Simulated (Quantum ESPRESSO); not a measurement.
# Collinear magnetic orders of Mn2N with Quantum ESPRESSO, part 2 of 2

Aim: find out which collinear order of Mn2N costs least.

Quantum ESPRESSO 7.5; PBEsol; plane waves with GBRV 1.5 PBEsol potentials, no spin-orbit coupling.

So far, absolute magnetization (μB): step 2 (run 1 (ferro ++++++++)) 18.1; step 3 (run 2 (antiferro +−+++−−−)) 17.8.

## Step 4: Run 3, typed as antiferro +−+−+−−+

The input, pw.in:

```
&CONTROL
  calculation = 'scf'
  prefix = 'pwscf'
  outdir = './tmp'
  pseudo_dir = './pseudo'
  disk_io = 'nowf'
/
&SYSTEM
  ibrav = 0
  celldm(1) = 8
  nat = 12
  ntyp = 3
  ecutwfc = 40
  ecutrho = 280
  nbnd = 87
  occupations = 'smearing'
  smearing = 'fd'
  degauss = 0.00367493
  nspin = 2
  starting_magnetization(1) = 0.3
  starting_magnetization(2) = -0.3
  starting_magnetization(3) = 0
/
&ELECTRONS
  conv_thr = 2.4d-08
  electron_maxstep = 150
  mixing_beta = 0.3
/
ATOMIC_SPECIES
Mn1    54.9380 mn_pbesol_v1.5.uspp.F.UPF
Mn2    54.9380 mn_pbesol_v1.5.uspp.F.UPF
N      14.0070 n_pbesol_v1.2.uspp.F.UPF
CELL_PARAMETERS alat
   1.0371544611463    0.0000000000000    0.0000000000000
   0.0000000000000    1.3282226101311    0.0000000000000
   0.0000000000000    0.0000000000000    1.1509540518066
ATOMIC_POSITIONS crystal
Mn1     0.7454643500    0.3765306000    0.0823664100
Mn2     0.2454643500    0.1234694000    0.9176335900
Mn1     0.7545356500    0.1234694000    0.5823664100
Mn2     0.2545356500    0.3765306000    0.4176335900
Mn1     0.7454643500    0.6234694000    0.5823664100
Mn2     0.2454643500    0.8765306000    0.4176335900
Mn2     0.7545356500    0.8765306000    0.0823664100
Mn1     0.2545356500    0.6234694000    0.9176335900
N       0.0000000000    0.3721698000    0.7500000000
N       0.5000000000    0.1278302000    0.2500000000
N       0.0000000000    0.6278302000    0.2500000000
N       0.5000000000    0.8721698000    0.7500000000
K_POINTS automatic
4 4 4 0 0 0
```

Started as:

```sh
OMP_NUM_THREADS=1 mpirun -n 4 pw.x -nk 4 -in pw.in > pw.out
```

The log of the run:

```text
     [... lines left out ...]
Program PWSCF v.7.5 starts
     [... lines left out ...]
     number of atoms/cell      =           12
     [... lines left out ...]
     number of electrons       =       140.00
     number of Kohn-Sham states=           87
     kinetic-energy cutoff     =      40.0000  Ry
     charge density cutoff     =     280.0000  Ry
     scf convergence threshold =      2.4E-08
     [... lines left out ...]
     No symmetry found
     [... lines left out ...]
     number of k points=    36  Fermi-Dirac smearing, width (Ry)=  0.0037
     [... lines left out ...]
     iteration # 46     ecut=    40.00 Ry     beta= 0.30
     [... lines left out ...]
     Magnetic moment per site  (integrated on atomic sphere of radius R)
     atom   1 (R=0.190)  charge= 12.0000  magn=  1.7459
     atom   2 (R=0.190)  charge= 12.0015  magn= -1.7462
     atom   3 (R=0.190)  charge= 11.9976  magn=  2.0733
     atom   4 (R=0.190)  charge= 11.9959  magn= -2.0728
     atom   5 (R=0.190)  charge= 11.9962  magn=  1.8696
     atom   6 (R=0.190)  charge= 11.9978  magn= -1.8700
     atom   7 (R=0.190)  charge= 11.9963  magn= -2.1615
     atom   8 (R=0.190)  charge= 11.9947  magn=  2.1611
     atom   9 (R=0.190)  charge=  4.2425  magn= -0.0389
     atom  10 (R=0.190)  charge=  4.2408  magn=  0.0389
     atom  11 (R=0.190)  charge=  4.2440  magn=  0.0203
     atom  12 (R=0.190)  charge=  4.2424  magn= -0.0203
     [... lines left out ...]
     the Fermi energy is    17.1107 ev
!    total energy              =   -1769.30439694 Ry
     estimated scf accuracy    <       0.00000001 Ry
     smearing contrib. (-TS)   =      -0.00650272 Ry
     [... lines left out ...]
     total magnetization       =     0.00 Bohr mag/cell
     absolute magnetization    =    18.73 Bohr mag/cell
     convergence has been achieved in  46 iterations
```

Wall time 9.2 min (4 MPI ranks of Arm Neoverse V1, shared host); peak memory 0.97 GiB.

Spin moment in the atom's sphere by atom:

```
atom  spin moment in the atom's sphere (μB)
 Mn1                                   1.75
 Mn2                                  -1.75
 Mn3                                   2.07
 Mn4                                  -2.07
 Mn5                                   1.87
 Mn6                                  -1.87
 Mn7                                  -2.16
 Mn8                                   2.16
  N9                                  -0.04
 N10                                   0.04
 N11                                   0.02
 N12                                  -0.02
```

Numbers from this step:

* smearing term TS: 0.08847 eV
* magnetization: 0 μB
* absolute magnetization: 18.73 μB
* final state: antiferromagnetic

## Step 5: Energies of the orders

An order is kept where moments of 0.15 μB or more survive with the typed signs; meshes match where a doubled cell samples the same k points as the first cell.

Orders:

```
             start        final state  typed order kept  energy over the lowest (meV a seeded atom)  largest site moment (μB)  net moment (μB a cell of the first run)  mesh matched  CPU time (s)
    ferro ++++++++      ferromagnetic               yes                                           0                     1.929                                    16.72           yes         636.3
antiferro +-+++---  antiferromagnetic               yes                                       70.09                     2.027                                        0           yes          2106
antiferro +-+-+--+  antiferromagnetic               yes                                       30.06                     2.161                                        0           yes          2216
```

## Step 6: The lowest state again, with its states saved

The input, pw.in:

```
&CONTROL
  calculation = 'scf'
  prefix = 'pwscf'
  outdir = './tmp'
  pseudo_dir = './pseudo'
  disk_io = 'low'
/
&SYSTEM
  ibrav = 0
  celldm(1) = 8
  nat = 12
  ntyp = 2
  ecutwfc = 40
  ecutrho = 280
  nbnd = 109
  occupations = 'smearing'
  smearing = 'fd'
  degauss = 0.00367493
  nspin = 2
  starting_magnetization(1) = 0.3
  starting_magnetization(2) = 0
/
&ELECTRONS
  conv_thr = 2.4d-08
  electron_maxstep = 150
  mixing_beta = 0.3
/
ATOMIC_SPECIES
Mn     54.9380 mn_pbesol_v1.5.uspp.F.UPF
N      14.0070 n_pbesol_v1.2.uspp.F.UPF
CELL_PARAMETERS alat
   1.0371544611463    0.0000000000000    0.0000000000000
   0.0000000000000    1.3282226101311    0.0000000000000
   0.0000000000000    0.0000000000000    1.1509540518066
ATOMIC_POSITIONS crystal
Mn      0.7454643500    0.3765306000    0.0823664100
Mn      0.2454643500    0.1234694000    0.9176335900
Mn      0.7545356500    0.1234694000    0.5823664100
Mn      0.2545356500    0.3765306000    0.4176335900
Mn      0.7454643500    0.6234694000    0.5823664100
Mn      0.2454643500    0.8765306000    0.4176335900
Mn      0.7545356500    0.8765306000    0.0823664100
Mn      0.2545356500    0.6234694000    0.9176335900
N       0.0000000000    0.3721698000    0.7500000000
N       0.5000000000    0.1278302000    0.2500000000
N       0.0000000000    0.6278302000    0.2500000000
N       0.5000000000    0.8721698000    0.7500000000
K_POINTS automatic
4 4 4 0 0 0
```

The log of the run:

```text
     [... lines left out ...]
Program PWSCF v.7.5 starts
     [... lines left out ...]
     number of atoms/cell      =           12
     [... lines left out ...]
     number of electrons       =       140.00
     number of Kohn-Sham states=          109
     kinetic-energy cutoff     =      40.0000  Ry
     charge density cutoff     =     280.0000  Ry
     scf convergence threshold =      2.4E-08
     [... lines left out ...]
      8 Sym. Ops., with inversion, found ( 6 have fractional translation)
     [... lines left out ...]
     number of k points=    27  Fermi-Dirac smearing, width (Ry)=  0.0037
     [... lines left out ...]
     iteration # 13     ecut=    40.00 Ry     beta= 0.30
     [... lines left out ...]
     Magnetic moment per site  (integrated on atomic sphere of radius R)
     atom   1 (R=0.190)  charge= 12.0006  magn=  1.9288
     atom   2 (R=0.190)  charge= 12.0006  magn=  1.9288
     atom   3 (R=0.190)  charge= 12.0006  magn=  1.9288
     atom   4 (R=0.190)  charge= 12.0006  magn=  1.9288
     atom   5 (R=0.190)  charge= 12.0006  magn=  1.9288
     atom   6 (R=0.190)  charge= 12.0006  magn=  1.9288
     atom   7 (R=0.190)  charge= 12.0006  magn=  1.9288
     atom   8 (R=0.190)  charge= 12.0006  magn=  1.9288
     atom   9 (R=0.190)  charge=  4.2273  magn= -0.1212
     atom  10 (R=0.190)  charge=  4.2273  magn= -0.1212
     atom  11 (R=0.190)  charge=  4.2273  magn= -0.1212
     atom  12 (R=0.190)  charge=  4.2273  magn= -0.1212
     [... lines left out ...]
     the Fermi energy is    17.0376 ev
!    total energy              =   -1769.32207056 Ry
     estimated scf accuracy    <          3.7E-09 Ry
     smearing contrib. (-TS)   =      -0.00525385 Ry
     [... lines left out ...]
     total magnetization       =    16.72 Bohr mag/cell
     absolute magnetization    =    18.08 Bohr mag/cell
     convergence has been achieved in  13 iterations
```

Wall time 2.8 min (4 MPI ranks); peak memory 0.82 GiB.

Read from the output:

```
smearing term TS       : 0.07148 eV
magnetization          : 16.72 μB
absolute magnetization : 18.08 μB
final state            : ferromagnetic
largest moment         : 1.929 μB
```

## Step 7: Another way to count moments

projwfc.x projects the saved states on orthogonalised atomic orbitals of the pseudopotential files.

The log of the run:

```text
[banner, memory and clock lines left out]
Program PROJWFC v.7.5 starts

     [... lines left out ...]
     IMPORTANT: XC functional enforced from input :
     Exchange-correlation= PBESOL
                           (   1   4  10   8   0   0   0)
     Any further DFT definition will be discarded
     Please, verify this is what you really want

     G-vector sticks info

     Check: negative core charge=   -0.000067

     Gaussian broadening (read from input): ngauss,degauss=   0    0.010000

     Calling projwave ....

  Problem Sizes
  natomwfc =          120
  nbnd     =          109
  nkstot   =           54
  npwx     =         3488
  nkb      =          176

     Atomic states used for projection
     (read from pseudopotential files):

     state #   1: atom   1 (Mn ), wfc  1 (l=0 m= 1)
     state #   2: atom   1 (Mn ), wfc  2 (l=1 m= 1)
     state #   3: atom   1 (Mn ), wfc  2 (l=1 m= 2)
     state #   4: atom   1 (Mn ), wfc  2 (l=1 m= 3)
     state #   5: atom   1 (Mn ), wfc  3 (l=0 m= 1)
     state #   6: atom   1 (Mn ), wfc  4 (l=2 m= 1)
     state #   7: atom   1 (Mn ), wfc  4 (l=2 m= 2)
     state #   8: atom   1 (Mn ), wfc  4 (l=2 m= 3)
     state #   9: atom   1 (Mn ), wfc  4 (l=2 m= 4)
     state #  10: atom   1 (Mn ), wfc  4 (l=2 m= 5)
     state #  11: atom   1 (Mn ), wfc  5 (l=1 m= 1)
     state #  12: atom   1 (Mn ), wfc  5 (l=1 m= 2)
     state #  13: atom   1 (Mn ), wfc  5 (l=1 m= 3)
     state #  14: atom   2 (Mn ), wfc  1 (l=0 m= 1)
[...]
state #  93: atom   8 (Mn ), wfc  2 (l=1 m= 1)
     state #  94: atom   8 (Mn ), wfc  2 (l=1 m= 2)
     state #  95: atom   8 (Mn ), wfc  2 (l=1 m= 3)
     state #  96: atom   8 (Mn ), wfc  3 (l=0 m= 1)
     state #  97: atom   8 (Mn ), wfc  4 (l=2 m= 1)
     state #  98: atom   8 (Mn ), wfc  4 (l=2 m= 2)
     state #  99: atom   8 (Mn ), wfc  4 (l=2 m= 3)
     state # 100: atom   8 (Mn ), wfc  4 (l=2 m= 4)
     state # 101: atom   8 (Mn ), wfc  4 (l=2 m= 5)
     state # 102: atom   8 (Mn ), wfc  5 (l=1 m= 1)
     state # 103: atom   8 (Mn ), wfc  5 (l=1 m= 2)
     state # 104: atom   8 (Mn ), wfc  5 (l=1 m= 3)
     state # 105: atom   9 (N  ), wfc  1 (l=0 m= 1)
     state # 106: atom   9 (N  ), wfc  2 (l=1 m= 1)
     state # 107: atom   9 (N  ), wfc  2 (l=1 m= 2)
     state # 108: atom   9 (N  ), wfc  2 (l=1 m= 3)
     state # 109: atom  10 (N  ), wfc  1 (l=0 m= 1)
     state # 110: atom  10 (N  ), wfc  2 (l=1 m= 1)
     state # 111: atom  10 (N  ), wfc  2 (l=1 m= 2)
     state # 112: atom  10 (N  ), wfc  2 (l=1 m= 3)
     state # 113: atom  11 (N  ), wfc  1 (l=0 m= 1)
     state # 114: atom  11 (N  ), wfc  2 (l=1 m= 1)
     state # 115: atom  11 (N  ), wfc  2 (l=1 m= 2)
     state # 116: atom  11 (N  ), wfc  2 (l=1 m= 3)
     state # 117: atom  12 (N  ), wfc  1 (l=0 m= 1)
     state # 118: atom  12 (N  ), wfc  2 (l=1 m= 1)
     state # 119: atom  12 (N  ), wfc  2 (l=1 m= 2)
     state # 120: atom  12 (N  ), wfc  2 (l=1 m= 3)

 [... projections of the bands left out ...]

Lowdin Charges:

     Atom #   1: total charge =  14.9475, s =  2.2475, p =  7.0407, d =  5.6593,
                 spin up      =   8.5674, s =  1.1202,
                 spin up      =   8.5674, p =  3.4994, pz=  1.1647, px=  1.1695, py=  1.1652,
                 spin up      =   8.5674, d =  3.9478, dz2=  0.8240, dxz=  0.7391, dyz=  0.7886, dx2-y2=  0.8490, dxy=  0.7471,
                 spin down    =   6.3801, s =  1.1273,
                 spin down    =   6.3801, p =  3.5414, pz=  1.1775, px=  1.1839, py=  1.1800,
                 spin down    =   6.3801, d =  1.7114, dz2=  0.3275, dxz=  0.3414, dyz=  0.3416, dx2-y2=  0.3301, dxy=  0.3709,
                 polarization =   2.1873, s = -0.0071, p = -0.0420, d =  2.2364,
     Atom #   2: total charge =  14.9475, s =  2.2475, p =  7.0407, d =  5.6593,
                 spin up      =   8.5674, s =  1.1202,
                 spin up      =   8.5674, p =  3.4994, pz=  1.1647, px=  1.1695, py=  1.1652,
                 spin up      =   8.5674, d =  3.9478, dz2=  0.8240, dxz=  0.7391, dyz=  0.7886, dx2-y2=  0.8490, dxy=  0.7471,
                 spin down    =   6.3801, s =  1.1273,
                 spin down    =   6.3801, p =  3.5414, pz=  1.1775, px=  1.1839, py=  1.1800,
                 spin down    =   6.3801, d =  1.7114, dz2=  0.3275, dxz=  0.3414, dyz=  0.3416, dx2-y2=  0.3301, dxy=  0.3709,
                 polarization =   2.1873, s = -0.0071, p = -0.0420, d =  2.2364,
     Atom #   3: total charge =  14.9475, s =  2.2475, p =  7.0407, d =  5.6593,
                 spin up      =   8.5674, s =  1.1202,
                 spin up      =   8.5674, p =  3.4994, pz=  1.1647, px=  1.1695, py=  1.1652,
                 spin up      =   8.5674, d =  3.9478, dz2=  0.8240, dxz=  0.7391, dyz=  0.7886, dx2-y2=  0.8490, dxy=  0.7471,
                 spin down    =   6.3801, s =  1.1273,
                 spin down    =   6.3801, p =  3.5414, pz=  1.1775, px=  1.1839, py=  1.1800,
                 spin down    =   6.3801, d =  1.7114, dz2=  0.3275, dxz=  0.3414, dyz=  0.3416, dx2-y2=  0.3301, dxy=  0.3709,
                 polarization =   2.1873, s = -0.0071, p = -0.0420, d =  2.2364,
     Atom #   4: total charge =  14.9475, s =  2.2475, p =  7.0407, d =  5.6593,
                 spin up      =   8.5674, s =  1.1202,
                 spin up      =   8.5674, p =  3.4994, pz=  1.1647, px=  1.1695, py=  1.1652,
                 spin up      =   8.5674, d =  3.9478, dz2=  0.8240, dxz=  0.7391, dyz=  0.7886, dx2-y2=  0.8490, dxy=  0.7471,
                 spin down    =   6.3801, s =  1.1273,
                 spin down    =   6.3801, p =  3.5414, pz=  1.1775, px=  1.1839, py=  1.1800,
                 spin down    =   6.3801, d =  1.7114, dz2=  0.3275, dxz=  0.3414, dyz=  0.3416, dx2-y2=  0.3301, dxy=  0.3709,
                 polarization =   2.1873, s = -0.0071, p = -0.0420, d =  2.2364,
     Atom #   5: total charge =  14.9475, s =  2.2475, p =  7.0407, d =  5.6593,
                 spin up      =   8.5674, s =  1.1202,
                 spin up      =   8.5674, p =  3.4994, pz=  1.1647, px=  1.1695, py=  1.1652,
                 spin up      =   8.5674, d =  3.9478, dz2=  0.8240, dxz=  0.7391, dyz=  0.7886, dx2-y2=  0.8490, dxy=  0.7471,
                 spin down    =   6.3801, s =  1.1273,
                 spin down    =   6.3801, p =  3.5414, pz=  1.1775, px=  1.1839, py=  1.1800,
                 spin down    =   6.3801, d =  1.7114, dz2=  0.3275, dxz=  0.3414, dyz=  0.3416, dx2-y2=  0.3301, dxy=  0.3709,
                 polarization =   2.1873, s = -0.0071, p = -0.0420, d =  2.2364,
     Atom #   6: total charge =  14.9475, s =  2.2475, p =  7.0407, d =  5.6593,
                 spin up      =   8.5674, s =  1.1202,
                 spin up      =   8.5674, p =  3.4994, pz=  1.1647, px=  1.1695, py=  1.1652,
                 spin up      =   8.5674, d =  3.9478, dz2=  0.8240, dxz=  0.7391, dyz=  0.7886, dx2-y2=  0.8490, dxy=  0.7471,
                 spin down    =   6.3801, s =  1.1273,
                 spin down    =   6.3801, p =  3.5414, pz=  1.1775, px=  1.1839, py=  1.1800,
                 spin down    =   6.3801, d =  1.7114, dz2=  0.3275, dxz=  0.3414, dyz=  0.3416, dx2-y2=  0
```

Run time: 5.9 s. Hardware: 4 MPI ranks; peak memory 0.41 GiB.

```
atom  moment in the sphere (μB)  Löwdin moment (μB)  Löwdin charge (e)
 Mn1                      1.929               2.187             14.947
 Mn2                      1.929               2.187             14.947
 Mn3                      1.929               2.187             14.947
 Mn4                      1.929               2.187             14.947
 Mn5                      1.929               2.187             14.947
 Mn6                      1.929               2.187             14.947
 Mn7                      1.929               2.187             14.947
 Mn8                      1.929               2.187             14.947
  N9                     -0.121              -0.184              5.060
 N10                     -0.121              -0.184              5.060
 N11                     -0.121              -0.184              5.060
 N12                     -0.121              -0.184              5.060
```

## Step 8: Outcome

```
lowest state found      : ferromagnetic (from ferro ++++++++)
largest site moment     : 1.93 μB
next state with moments : antiferromagnetic, 30.1 meV a seeded atom higher
```

**Reading.** The largest moment reads 1.93 μB in the sphere and 2.19 μB by Löwdin projection; a site moment hangs on how space is shared out. Only these 3 starts were compared; other wavevectors, canted and longer-period orders were not. No Hubbard term acts here. In such compounds local and semilocal functionals without one often delocalise the d electrons, and can shrink or lose moments and miss the size, sign and order of the couplings.

[Logs and program files are shortened in this print: banners, set-up blocks, solver, clock and traceback lines can be left out without a mark of their own.]

[Logs are printed without paths, hosts, clocks, repeated set-up lines and the standing remarks that a program may print on its own settings, such as how far it seeks lower states.]

[Hosts, paths, dates, database ids (printed as entryN), source tags and the programs' standing remarks are cut or masked in the printed files.]

[Where a cell is said to come from a database of computed structures, the database is the Materials Project.]
